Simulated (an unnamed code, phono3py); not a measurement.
**RbCl (Fm-3m): lattice thermal conductivity**

How well does the lattice of RbCl conduct heat?

Experimental results on record:
- thermal conductivity 2.8 W/m/K near room temperature (given in “Combining the AFLOW GIBBS and Elastic Libraries to efficiently and robustly screen thermo-mechanical properties of solids”, 2017, arXiv:1611.05714)

Main program and level: unnamed code; DFT LDA, scalar-relativistic, plane waves, PAW.

The database entry behind the starting cell differs from later determinations by our own check (about 0.5 % short), so it need not match the best structure at ambient conditions.

## Step 1: The structure

Symmetry: Fm-3m, No. 225, cubic system. The conventional cell has a = 6.548 Å, b = 6.548 Å, c = 6.548 Å, α = 90.00°, β = 90.00°, γ = 90.00°. Nearest to Rb lie 6 Cl at 3.27 Å. Nearest to Cl lie 6 Rb at 3.27 Å. Farther neighbours and most contacts between anions are not listed.

## Step 2: A first coarse run

Before spending time, one coarse run tells the gap and the pressure of the starting cell.

Contents of input.yaml:

```yaml
crystal:
  lattice:
    - [0.0, 3.274, 3.274]
    - [3.274, 0.0, 3.274]
    - [3.274, 3.274, 0.0]
  atoms:
    - { symbol: Rb, position: [0.0, 0.0, 0.0] }
    - { symbol: Cl, position: [0.5, 0.5, 0.5] }
kpoints:
  mp_grid: { grid: [6, 6, 6] }
hamiltonian:
  xc: lda
scf:
  occupations: { method: gaussian, width: 0.1 }
output:
  forces: true
  stress: true
  eigenvalues: true
```

On the command line:

```
> dft run input.yaml --threads 8 --pin off --max-ram 16384MiB --backend cpu --events-out ev --progress --plain --runs-dir out
```

Numbers of over 12 decimals in the logs are rounded to 6 here.

Output:

```text
Engine: dft, x86_64-unknown-linux-gnu
Pseudopotentials: kind: paw
Pseudopotential: Rb, paw, valence charge 9, recommended cutoff 420 eV (normal), Rb.paw
Pseudopotential: Cl, paw, valence charge 7, recommended cutoff 420 eV (normal), Cl.paw
Functional definition: SPW92
  exchange = slater_x
  correlation = pw_c
Crystal: 2 atoms, lattice volume = 70.189 Å³
Basis set: ecut = 420 eV, 1363 PW (Γ)
Bands: 12, of which v1, the nominal top of the filled ones, is band 8 counted from 1 (7 counted from 0)
Symmetry: 48 space group operations
Space group: Fm-3m (ITA 225), of the structure as read, at distance tolerance 4.1e-5 Å
k-points: 16 of 216
Non-local potential: Rb, projectors of the file, l = 0: 3, l = 1: 2, l = 2: 2
Non-local potential: Cl, projectors of the file, l = 0: 2, l = 1: 2, l = 2: 2
PAW form: soft (Blöchl's): semilocal exchange-correlation on the pseudo side does not see the compensation charge
PAW frozen core: Rb, regenerated for the run's functional, and the local potential with it (the file was generated under x = pbe(κ = 0.804, μ = 0.219515), c = pbe(β = 0.066725))
PAW frozen core: Cl, regenerated for the run's functional, and the local potential with it (the file was generated under x = pbe(κ = 0.804, μ = 0.219515), c = pbe(β = 0.066725))
PAW one-centre angular grid: Rb, 110 points (default); XC on 64 Gauss nodes
PAW one-centre angular grid: Cl, 110 points (default); XC on 64 Gauss nodes
Initial density: superposition of atomic densities (neutral atoms: chi_scale 0, normalization atom), corrected by the library's trained network
Initial wavefunctions: pseudopotential atomic-orbital guess
Functional: x = slater, c = lda
SCF iter   1: F=—  HF=-4218.737363 eV  |F-HF|=—  |Δ(HF+E_count)|=         —  Δρ=5.66e-3  dr2=2.62e-2  ethr=1.77e-3  ⟨swp⟩=8.2  Hψ=1334  notcnv=0
preconditioner: auto → none  [insulator: Δε(μ)=4.461 eV  Ē_g=13.431 eV  σ=0.100 eV  W_gap=1.00  n_scr=14 (ndim 8)  ℏωp=16.6 eV  f_vac=0.096  D(μ)=0.00/eV (n_scr^D=0)  ε∞_Penn≈2.5]
SCF iter   2: F=—  HF=-4218.730547 eV  |F-HF|=—  |Δ(HF+E_count)|=   6.82e-3  Δρ=2.67e-3  dr2=2.73e-3  ethr=1.64e-4  ⟨swp⟩=2.0  Hψ=358  notcnv=0
SCF iter   3: F=—  HF=-4218.729811 eV  |F-HF|=—  |Δ(HF+E_count)|=   7.36e-4  Δρ=1.10e-3  dr2=4.96e-4  ethr=1.71e-5  ⟨swp⟩=2.0  Hψ=240  notcnv=0
SCF iter   4: F=—  HF=-4218.729688 eV  |F-HF|=—  |Δ(HF+E_count)|=   1.23e-4  Δρ=7.05e-5  dr2=2.16e-6  ethr=3.10e-6  ⟨swp⟩=1.0  Hψ=192  notcnv=0
SCF iter   5: F=—  HF=-4218.729686 eV  |F-HF|=—  |Δ(HF+E_count)|=   1.67e-6  Δρ=1.01e-5  dr2=5.25e-8  ethr=1.35e-8  ⟨swp⟩=2.0  Hψ=320  notcnv=0
SCF iter   6: F=-4218.729686 eV  HF=-4218.729686 eV  |F-HF|=2.18e-10  |Δ(HF+E_count)|=   2.25e-8  Δρ=3.86e-6  dr2=2.15e-9  ethr=3.28e-10  ⟨swp⟩=3.7  Hψ=857  notcnv=0
SCF 1 converged in 6 iterations: F = -4218.729686 eV  dr2 = 2.15e-9
  greatest PAW one-centre occupation: 0.973 electrons in one spin orbital (limit 2), on the Rb atom at site 0 (counted from 0), in its partial waves of l = 0
SCF converged after 6 iterations
Free energy (F): -4218.729686 eV
Harris-Foulkes:  -4218.729686 eV  (|F-HF|=2.18e-10)
Internal energy: -4218.729686 eV  (E = F + TS)
E sigma→0 (E₀):  -4218.729686 eV
Fermi energy:    3.122662 eV
--- Per-component energies (eV) ---
  E_band       = -108.118532
  E_kinetic    = 354.364596
  E_local      = -807.511309  (includes V_loc(G=0)·N_el)
  E_nonlocal   = 207.534479
  E_hartree    = 216.953932
  E_xc         = -235.345044
  E_vxc        = -258.324251  (∫ρ·V_xc dr)
  E_paw        = -3148.849372  (= ΣΔE_a)
  E_vpaw       = -38.090180  (= ΣTr[D̂ρ^β])
  E_aug_tail   = 0.000098  (compensation charges beyond the density's cutoff)
  E_ewald      = -806.338818
  E_core_change = 0.461751  (= ΣΔE_core)
  E_smearing   = -0.000000  (= −TS)
  E_closure    = 0.000000  (closes the sum)
  Σ components = -4218.729686   (vs F -4218.729686, Δ=0.00e0)
--- Forces (eV/Å), atoms counted from 1 ---
  atom   1  Rb    -0.00000000    -0.00000000    -0.00000000
  atom   2  Cl     0.00000000    -0.00000000     0.00000000
  max |Σ_I F_I| component: 8.45e-30 eV/Å
--- Stress (GPa, compression-positive) ---
       -1.407351       0.000000      -0.000000
        0.000000      -1.407351      -0.000000
       -0.000000       0.000000      -1.407351
  P = ⅓ Tr σ = -1.4074 GPa (-14.074 kbar)
--- Band table (eV; the first three rows and the last of 16) ---
  k-point 0: bands = [... 4 lower, -7.0448, 0.8238, 0.8238, 0.8238, 5.4192, 8.5409, 8.5409, 8.5409]
  k-point 1: bands = [... 4 lower, -7.0378, 0.5336, 0.7254, 0.7254, 6.0723, 8.3385, 8.8942, 8.8942]
  k-point 2: bands = [... 4 lower, -7.0243, 0.0668, 0.5406, 0.5406, 7.4390, 8.3198, 9.8747, 9.8747]
  k-point 15: bands = [... 4 lower, -7.0642, 0.4307, 0.5205, 0.6340, 7.3822, 9.0618, 9.3593, 10.4606]
```

Wall time 0.68 s (8 threads of Intel Xeon at 2.70GHz, shared host); peak memory 0.34 GiB; 1.9 s of CPU time.

Numbers from this step:

| Item | Value |
| --- | --- |
| pressure | -1.407 GPa |
| gap on the k-mesh | 4.595 eV |
| volume per atom | 35.09 Å³ |

The start is under -1.4 GPa at this level and looks like an insulator or semiconductor on this mesh.

## Step 3: Relaxation

Phonons are second derivatives about a minimum, so cell and atoms are relaxed first, inside the symmetry of the start.

input.yaml, the sections that differ from step 2:

```yaml
scf:
  occupations: { method: gaussian, width: 0.02 }
output:
  forces: true
  stress: true
  eigenvalues: true
  write_density: true
  write_potential: true
  elf: true
  volumetric_format: npy
relax:
  adjacent_minimum: "off"
  f_tol: 0.005
  max_steps: 80
  cell: { stress_tol: 0.05 }
# crystal, kpoints, hamiltonian: as in step 2
```

Output:

```text
[...]
Crystal: 2 atoms, lattice volume = 70.189 Å³
Basis set: ecut = 420 eV, 1363 PW (Γ)
Bands: 12, of which v1, the nominal top of the filled ones, is band 8 counted from 1 (7 counted from 0)
Symmetry: 48 space group operations
[...]
k-points: 16 of 216
[...]
SCF iter   1: F=—  HF=-4218.737350 eV  |F-HF|=—  |Δ(HF+E_count)|=         —  Δρ=5.61e-3  dr2=2.53e-2  ethr=1.77e-3  ⟨swp⟩=8.1  Hψ=1353  notcnv=0
[...]
SCF iter   6: F=-4218.729686 eV  HF=-4218.729686 eV  |F-HF|=3.69e-10  |Δ(HF+E_count)|=   2.17e-8  Δρ=4.20e-6  dr2=2.56e-9  ethr=3.06e-10  ⟨swp⟩=7.2  Hψ=1177  notcnv=0
the search or the solves at the SCF's close seem to have found levels that the self-consistency loop had missed (the run counts 1). By its estimate they hold under 1e-12 electrons; where the run keeps them, the occupations were computed again with them
SCF 1 converged in 6 iterations: F = -4218.729686 eV  dr2 = 2.56e-9
[...]
relax step   1: F+E_penalty+E_count = -4218.72968634 eV  Δ(F+E_penalty+E_count) = +0.000e0 eV  max|allowed force component| = 4.510e-29 eV/Å  Δτ_max = 0.0000 Å  P = -1.407 GPa  Ω = 70.189 Å³  (6 SCF iters, dr2 threshold 1.00e-7 eV, accepted)
Crystal: 2 atoms, lattice volume = 67.239 Å³
[...]
iter 1 solved again at ethr=9.21e-6 eV; its pass at ethr=3.10e-3 eV (dr2=1.47e-3 eV) is discarded
[...]
SCF iter   5: F=-4218.749597 eV  HF=-4218.749597 eV  |F-HF|=2.50e-8  |Δ(HF+E_count)|=   6.02e-8  Δρ=8.67e-6  dr2=5.39e-8  ethr=1.25e-9  ⟨swp⟩=8.4  Hψ=1462  notcnv=0
SCF 2 converged in 5 iterations: F = -4218.749597 eV  dr2 = 5.39e-8
relax step   2: F+E_penalty+E_count = -4218.74959735 eV  Δ(F+E_penalty+E_count) = -1.991e-2 eV  max|allowed force component| = 2.449e-30 eV/Å  Δτ_max = 0.0000 Å  P = -0.719 GPa  Ω = 67.239 Å³  energy of the carried Pulay correction = +3.616e-5 eV  (5 SCF iters, dr2 threshold 2.00e-7 eV, accepted)
Crystal: 2 atoms, lattice volume = 64.410 Å³
Basis set: ecut = 420 eV, 1243 PW (Γ)
[...]
SCF iter   5: F=-4218.755003 eV  HF=-4218.755003 eV  |F-HF|=1.06e-8  |Δ(HF+E_count)|=   5.15e-7  Δρ=1.59e-5  dr2=1.87e-7  ethr=1.25e-9  ⟨swp⟩=8.6  Hψ=1509  notcnv=0
SCF 3 converged in 5 iterations: F = -4218.755003 eV  dr2 = 1.87e-7
relax step   3: F+E_penalty+E_count = -4218.75500321 eV  Δ(F+E_penalty+E_count) = -5.406e-3 eV  max|allowed force component| = 2.104e-29 eV/Å  Δτ_max = 0.0000 Å  P = +0.150 GPa  Ω = 64.410 Å³  energy of the carried Pulay correction = +7.233e-5 eV  (5 SCF iters, dr2 threshold 2.00e-7 eV, accepted)
[...]
relax step   4: F+E_penalty+E_count = -4218.75520018 eV  Δ(F+E_penalty+E_count) = -1.970e-4 eV  max|allowed force component| = 1.249e-29 eV/Å  Δτ_max = 0.0000 Å  P = +0.004 GPa  Ω = 64.834 Å³  energy of the carried Pulay correction = +6.681e-5 eV  (5 SCF iters, dr2 threshold 5.61e-8 eV, accepted)
[...]
SCF iter   1: F=—  HF=-4218.755145 eV  |F-HF|=—  |Δ(HF+E_count)|=         —  Δρ=3.25e-5  dr2=8.00e-8  ethr=6.35e-7  ⟨swp⟩=3.6  Hψ=1920  notcnv=0
eigensolver tolerance schedule: the retry pair's looser diagonalisation over-reported the residual by 1268.49 of it (diagonalisation noise at 0.35 of the residual, at the tolerance the schedule requests for it); recorded, not acted on — ethr = c·dr2/N_el stays at c = 1.0e-1
[...]
SCF iter   2: F=—  HF=-4218.755141 eV  |F-HF|=—  |Δ(HF+E_count)|=   4.12e-6  Δρ=1.59e-5  dr2=1.91e-8  ethr=5.00e-10  ⟨swp⟩=2.8  Hψ=352  notcnv=0
[...]
SCF iter   5: F=-4218.755141 eV  HF=-4218.755141 eV  |F-HF|=3.64e-12  |Δ(HF+E_count)|=  1.18e-11  Δρ=8.97e-8  dr2=3.68e-12  ethr=1.00e-12  ⟨swp⟩=7.4  Hψ=980  notcnv=0
SCF 5 converged in 5 iterations: F = -4218.755141 eV  dr2 = 3.68e-12
relax step   5: F+E_penalty+E_count = -4218.75514125 eV  Δ(F+E_penalty+E_count) = +5.892e-5 eV  max|allowed force component| = 6.196e-30 eV/Å  Δτ_max = 0.0000 Å  P = +0.004 GPa  Ω = 64.834 Å³  stress off target by 3.83e-3 GPa  SCF on the basis re-selected at this cell (its energy is not comparable with the rows above)  (5 SCF iters)
basis re-selected at this cell: Δ(F+E_penalty+E_count) = +5.892e-5 eV, ΔP = -0.000 GPa vs the last step (what re-selecting the basis moved, of the pressure what is left beyond the Pulay correction that the steps carried, after the strain that the cell walked since its last selection, with what the two solves' SCF thresholds leave and, on support functions, any second-order correction that the steps lacked; it is no m [...]
SCF converged after 5 iterations
Free energy (F): -4218.755141 eV
[...]
Internal energy: -4218.755141 eV  (E = F + TS)
E sigma→0 (E₀):  -4218.755141 eV
Fermi energy:    3.816329 eV
[...]
--- Stress (GPa, compression-positive) ---
        0.003831      -0.000000      -0.000000
        0.000000       0.003831      -0.000000
       -0.000000       0.000000       0.003831
  P = ⅓ Tr σ = 0.0038 GPa (0.038 kbar)
--- Band table (eV; the first three rows and the last of 16) ---
  k-point 0: bands = [... 4 lower, -6.3083, 1.3915, 1.3915, 1.3915, 6.2410, 9.1359, 9.1359, 9.1359]
  k-point 1: bands = [... 4 lower, -6.2945, 1.0593, 1.2704, 1.2704, 6.9481, 8.9453, 9.5184, 9.5184]
  k-point 2: bands = [... 4 lower, -6.2676, 0.5279, 1.0451, 1.0451, 8.3654, 9.0175, 10.5872, 10.5872]
  k-point 15: bands = [... 4 lower, -6.3281, 0.9379, 1.1046, 1.2111, 7.9475, 9.8479, 10.3259, 11.3950]
--- Relaxed structure (4 steps of the walk, 4 accepted, 1 SCFs on fresh bases) ---
  F+E_penalty+E_count = -4218.75514125 eV   max|allowed force component| = 6.196e-30 eV/Å   (the final SCF, on the basis selected at the relaxed cell)
  cell:  # Å, volume = 64.8345 Å³
    - [0, 3.188541, 3.188541]
    - [3.188541, 0, 3.188541]
    - [3.188541, 3.188541, 0]
  atoms:
    - { symbol: Rb, position: [0, 0, 0] }
    - { symbol: Cl, position: [0.5, 0.500000, 0.5] }
```

Elapsed: 2.9 s, on 8 threads; peak memory 0.38 GiB.

The steps of the relaxation:

| step | energy less that of the first step (eV) | largest force component (eV/Å) | pressure (GPa) | volume (Å³) |
| --- | --- | --- | --- | --- |
| 1 | 0.0000 | 0.0000 | -1.41 | 70.19 |
| 2 | -0.0199 | 0.0000 | -0.72 | 67.24 |
| 3 | -0.0253 | 0.0000 | 0.15 | 64.41 |
| 4 | -0.0255 | 0.0000 | 0.00 | 64.83 |
| 5* | -0.0255 | 0.0000 | 0.00 | 64.83 |

Relaxation steps marked * repeat the geometry before them on a plane-wave basis chosen anew for their cell, so energy and pressure can jump there.

The run keeps the 48 symmetry operations that it works with, so distortions that break them were not tested.

| conventional cell, symmetrised | before | after | change |
| --- | --- | --- | --- |
| a (Å) | 6.548 | 6.377 | -2.6 % |
| b (Å) | 6.548 | 6.377 | -2.6 % |
| c (Å) | 6.548 | 6.377 | -2.6 % |
| volume (Å³/atom) | 35.09 | 32.42 | -7.6 % |

Final coordinates:

```xyz
2
Lattice="0.0000 3.1885 3.1885 3.1885 0.0000 3.1885 3.1885 3.1885 0.0000" Properties=species:S:1:pos:R:3 pbc="T T T"
Rb    0.0000    0.0000    0.0000
Cl    3.1885    3.1885    3.1885
```

This step gave:

| Property | Result |
| --- | --- |
| pressure | 0.003831 GPa |
| gap on the k-mesh | 4.850 eV |
| volume per atom | 32.42 Å³ |

ELF in the ac plane of the conventional cell at fractional y = 0.000, with atoms of Rb and Cl within 0.2 Å of it. It is the smooth field of the valence electrons, not physical close to the nuclei.

Ten even steps from '0' (0.01) to '9' (0.86), each cell a mean:
```
489514997699722895
999404899999611799
885102689998400378
221000244543100012
211000001100000012
775300145542001467
998511599997203899
899712898799404999
489722894179515996
699722895489514997
999611799999404899
998400378885102689
543100012221000244
100000012211000001
542001467775300145
997203899998511599
799404999899712898
179515996489722894
```
Columns run along a (6.4 Å), rows up along c (6.4 Å), edges of the conventional cell, whose origin can differ from the input's. Atoms in or near the plane, at fractional coordinates: Rb at (0.00, 0.00), Rb at (0.50, 0.50), Cl at (0.50, 0.00), Cl at (0.00, 0.50).

Valence density in the ac plane of the conventional cell at fractional y = 0.000, with atoms of Rb and Cl within 0.2 Å of it. It is the smooth field of the valence electrons, not physical close to the nuclei.

Ten even steps from '_' (0.0 e/Å³) to '@' (2.0 e/Å³), each cell a mean:
```
%%@@++..____::##**==%%==..____--%%@@
%%**::______..==####++::______..==%%
--::__________..::--::..________..--
____________________________________
____________________________________
....____________......____________..
++--..________::++**==..______..::==
####--..____::**@@@@%%==..____::++%%
..##++..____--%%%%**@@**..____--##==
==%%==..____--%%@@%%@@++..____::##**
##++::______..==%%%%**::______..==##
--::..________..----::__________..::
____________________________________
____________________________________
....____________......____________..
**==..______..::==++--..________::++
@@%%==..____::++%%####--..____::**@@
**@@**..____--##==..##++..____--%%%%
```
Columns run along a (6.4 Å), rows up along c (6.4 Å), edges of the conventional cell, whose origin can differ from the input's. Atoms in or near the plane, at fractional coordinates: Rb at (0.00, 0.00), Rb at (0.50, 0.50), Cl at (0.50, 0.00), Cl at (0.00, 0.50).

Electrostatic potential energy in the ac plane of the conventional cell at fractional y = 0.000, with atoms of Rb and Cl within 0.2 Å of it. With pseudopotentials it is smooth inside the atoms' cores, unlike the true potential.

Ten even steps from '0' (-95 eV) to '9' (8 eV), each cell a mean:
```
017999964458999840
368999986679999974
889999999999999998
999999999999999999
999999999999999999
999999999999999999
889999987689999998
568999861138999975
458999830016999964
458999840017999964
679999974368999986
999999998889999999
999999999999999999
999999999999999999
999999999999999999
689999998889999987
138999975568999861
016999964458999830
```
Columns run along a (6.4 Å; values clipped at the 3rd and 97th percentile), rows up along c (6.4 Å), edges of the conventional cell, whose origin can differ from the input's. Atoms in or near the plane, at fractional coordinates: Rb at (0.00, 0.00), Rb at (0.50, 0.50), Cl at (0.50, 0.00), Cl at (0.00, 0.50).

The relaxation ends with a pressure of 0.00 GPa.

## Step 4: Tight relaxation

The relaxation is repeated with tighter thresholds on force and stress, since phonons are sensitive to what is left; a change of mesh or smearing in the input moves the cell too.

Contents of input.yaml:

```yaml
crystal:
  lattice:
    - [0.0, 3.1885406438, 3.1885406438]
    - [3.1885406438, 0.0, 3.1885406438]
    - [3.1885406438, 3.1885406438, 0.0]
  atoms:
    - { symbol: Rb, position: [0.0, 0.0, 0.0] }
    - { symbol: Cl, position: [0.5, 0.5, 0.5] }
kpoints:
  mp_grid: { grid: [6, 6, 6] }
hamiltonian:
  xc: lda
scf:
  occupations: { method: fixed }
output:
  forces: true
  stress: true
  eigenvalues: true
relax:
  adjacent_minimum: "off"
  f_tol: 0.001
  max_steps: 60
  cell: { stress_tol: 0.01 }
```

Output:

```text
[...]
Crystal: 2 atoms, lattice volume = 64.834 Å³
Basis set: ecut = 420 eV, 1243 PW (Γ)
Bands: 12, of which v1, the nominal top of the filled ones, is band 8 counted from 1 (7 counted from 0)
Symmetry: 48 space group operations
[...]
k-points: 16 of 216
[...]
k-point 15: bands = [... 4 lower, -6.3281, 0.9379, 1.1046, 1.2112, 7.9475, 9.8479, 10.3259, 11.3950]
--- Relaxed structure (1 steps of the walk, 1 accepted, 1 SCFs on fresh bases) ---
[...]
cell:  # Å, volume = 64.8345 Å³
    - [0.0, 3.1885406438, 3.1885406438]
    - [3.1885406438, 0.0, 3.1885406438]
    - [3.1885406438, 3.1885406438, 0.0]
  atoms:
    - { symbol: Rb, position: [0.0, 0.0, 0.0] }
    - { symbol: Cl, position: [0.5, 0.5, 0.5] }
[key lines of the parts left out:]
SCF converged after 5 iterations
Free energy (F): -4218.755141 eV
Fermi energy:    1.391531 eV
P = ⅓ Tr σ = 0.0038 GPa (0.038 kbar)
```

Wall time 1.1 s (8 threads); peak memory 0.36 GiB; 4 s of CPU time.

Little changed from the start: no atom moved by 0.005 Å and no cell edge by 0.1 %.

Numbers from this step:

| Quantity | Value |
| --- | --- |
| pressure | 0.003833 GPa |

The residual pressure is 0.0038 GPa, small enough for phonons.

## Step 5: A faulty attempt

This input was changed on purpose, to see how the program answers.

input.yaml, the sections that differ from step 4:

```yaml
scf:
  occupations: { method: fixed }
  max_iter: 60
output:
  eigenvalues: true
phonons:
  supercell: [2, 2, 2]
  dielectric: false
  third_order: { supercell: [2, 2, 2], pair_cutoff: 3.339 }
  lattice_thermal_conductivity:
    qmesh: [9, 10, 11]
    temperatures: [300]
    isotope_mass_variance:
      - { species: Cl, variance: 0.0005827 }
      - { species: Rb, variance: 0.0001097 }
# crystal, kpoints, hamiltonian: as in step 4
# relax: removed
```

Output:

```text
Error: invalid value for `phonons.lattice_thermal_conductivity.qmesh`: [9, 10, 11] is not mapped onto itself by every operation of the crystal's point group, which phonons.lattice_thermal_conductivity requires of this mesh (its Boltzmann solve uses the whole point group); the smallest at or above it that is: [11, 11, 11]
```

It took 0.15 s on 8 threads; peak memory 0.11 GiB.

The input was rejected at the start.

The program's message: “Error: invalid value for `phonons.lattice_thermal_conductivity.qmesh`: [9, 10, 11] is not mapped onto itself by every operation of the crystal's point group, which phonons.lattice_thermal_conductivity …”

The fault put into the input: a q mesh that breaks the point group.

(Continued in part 2 of 3.)

[Logs are printed without paths, hosts, clocks, repeated set-up lines and the standing remarks that a program may print on its own settings, such as how far it seeks lower states.]

[Hosts, paths, dates, database ids (printed as entryN), source tags and the programs' standing remarks are cut or masked in the printed files.]

[A step with changed settings may run another functional than the one named; its input shows which.]
